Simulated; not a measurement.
Entries from a set of simulations; values are calculated unless marked as measured.

LaTiO3 (Pm-3m): phonons and vibrational spectra. It takes space group Pm-3m (No. 221, cubic). The conventional cell has a = 3.906 Å, b = 3.906 Å, c = 3.906 Å, α = 90.00°, β = 90.00°, γ = 90.00°. La has 12 O at 2.76 Å nearest. Nearest to Ti lie 6 O at 1.95 Å. Nearest to O lie 2 Ti at 1.95 Å and 4 La at 2.76 Å. Farther neighbours and most contacts between anions are not listed. The calculation used DFT PBEsol, scalar-relativistic, plane waves, PAW; PAW set soft_1, with cutoff 420 eV, 12×12×12 k-mesh, 4×4×4 q-mesh, Methfessel-Paxton occupations, smearing width 0.2 eV, PAW set soft 1 in one of its runs. The space group after relaxation (within 0.01 Å) is Pm-3m and the volume per atom is 11.9 Å³. The electronic character is no gap on this mesh. The highest optical mode at the zone centre (no LO-TO term) is 638 cm⁻¹. The lowest optical zone-centre mode is 74.6 cm⁻¹. The lowest mode on the q mesh (acoustic modes at Γ apart) is -146 cm⁻¹, the highest frequency on the path or at a solved wavevector is 766 cm⁻¹ and for “imaginary modes on the 4×4×4 q mesh” the answer is yes. It took 4 runs, 25 min in all on 4 threads of Intel Xeon 6975P-C (Granite Rapids), shared host (the runs of this entry). Modes are clearly imaginary (beyond 10i cm⁻¹) at 3 of the 10 irreducible wavevectors, most at q = (-0.5, -0.5, -0.5) (145.6i cm⁻¹), so this structure is not a minimum of the energy. The optical modes at Γ span 75 to 638 cm⁻¹. This run has no spin polarisation, although Ti can carry a moment. The program's warnings: eigensolver not converged and vibrations at or below zero. With no gap, or one that is small against the smearing, the frequencies hang on the k mesh and the smearing, most of all near Kohn anomalies. The phonon runs are without spin polarisation, although the cell has an odd electron count. Spin-orbit coupling is left out, which can matter for the heavy elements here. The PAW files were made for PBE and serve the other functionals too. A phonon run warned that its eigensolver left some bands unconverged in a pass. These are harmonic frequencies at zero temperature: anharmonic shifts, linewidths and thermal expansion are left out.

```
La Ti O
1.0
     3.90582    0.00000    0.00000
     0.00000    3.90582    0.00000
     0.00000    0.00000    3.90582
La Ti O
1 1 3
Direct
  0.00000 0.00000 0.00000
  0.50000 0.50000 0.50000
  0.50000 0.50000 0.00000
  0.00000 0.50000 0.50000
  0.50000 0.00000 0.50000
```

[Logs are printed without paths, hosts, clocks, repeated set-up lines and the standing remarks that a program may print on its own settings, such as how far it seeks lower states.]

[Hosts, paths, dates, database ids (printed as entryN), source tags and the programs' standing remarks are cut or masked in the printed files.]
